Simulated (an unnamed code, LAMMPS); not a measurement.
# Settings and their price: aqueous N(CH3)4+ and BF4-, 1.9 mol of salt per kg of water at 300 K (215 atoms)

Density of this cell: 1.04 g/cm³. The cell holds 215 atoms: 8 C, 2 N, 138 H, 2 B, 8 F and 57 O. Cell: a = 12.910 Å, b = 12.910 Å, c = 12.910 Å, α = 90.0°, β = 90.0°, γ = 90.0°. 57 H2O, 2 N(CH3)4+, 2 BF4- placed at random, at 1.04 g/cm³; overlaps pushed apart, then 10 ps at 420 K with stiff harmonic cages for PF6 and BF4 with UFF radii; MMFF94 bonds, angles, torsions, charges and radii (Halgren, J. Comput. Chem. 17, 490 (1996)) in harmonic and 12-6 forms; SPC/E water (Berendsen, Grigera and Straatsma, J. Phys. Chem. 91, 6269 (1987)); charges of ions scaled by 0.85. Snapshot after 20 ps at 300 K and fixed volume.

Geometry: as built.

Reference run: Kohn-Sham DFT, PBE+D4, PAW (set soft_2), plane waves (unnamed code), cutoff 420 eV, Γ point, fixed occupations.

- r.m.s. force component: 0.6187 eV/Å
- pressure: -1.815 GPa
- gap (highest filled to lowest empty level): 3.812 eV
- SCF cycles: 9
- time: 49 s on 4 threads of Arm Neoverse V2, shared host

Q: Estimate how much each variant changes the results, and its time and memory.
- cutoff 350 eV
- spin polarised
- dispersion D3(BJ)
- cutoff 500 eV

Differences are against the plane-wave reference (Kohn-Sham DFT, PBE+D4, PAW (set soft_2), plane waves), whose r.m.s. force component is 0.619 eV/Å. Energies are set beside the reference only for runs with its functional, potentials and electron count. The program adds a Pulay correction for the finite basis to its stress, so pressure follows the cutoff otherwise than in a code without one. Times are for 4 threads of Arm Neoverse V2, shared host. The reference's time includes ELF and grids, which some other runs skip.

```csv
run,"Δ force, r.m.s. (meV/Å)",share of r.m.s. force (%),Δ energy (meV/atom),Δ pressure (GPa),Δ gap (eV),cycles,time,host memory (GiB)
reference,-,-,-,-,-,9,49 s,3.1
cutoff 350 eV,14.0,2.26,37.6,0.0635,-0.0087,10,41 s,2.5
spin polarised §,0.022,0.0035,0,0,0,12,56 s,3.6
dispersion D3(BJ),5.26,0.849,-,-0.0446,0,9,44 s,3.1
cutoff 500 eV,5.42,0.876,-3.57,-0.0335,8.0e-4,9,58 s,3.9
```

§ No starting moments were typed, so this run doesn't test for magnetism.

The change to dispersion D3(BJ) moves the forces by 5.3 meV/Å r.m.s. (0.85 %). Left aside, for changing more than the model or being in doubt: spin polarised (0.022 meV/Å). Among numerical settings the force difference runs from 5.4 meV/Å (cutoff 500 eV) to 14 meV/Å (cutoff 350 eV). 

[Logs are printed without paths, hosts, clocks, repeated set-up lines and the standing remarks that a program may print on its own settings, such as how far it seeks lower states.]

[Hosts, paths, dates, database ids (printed as entryN), source tags and the programs' standing remarks are cut or masked in the printed files.]

[The MMFF94 radii named for the starting cell were scaled by 0.96; in molecules described by MMFF94, hydrogen bound to N, O or S took a small fixed 12-6 site in their place.]
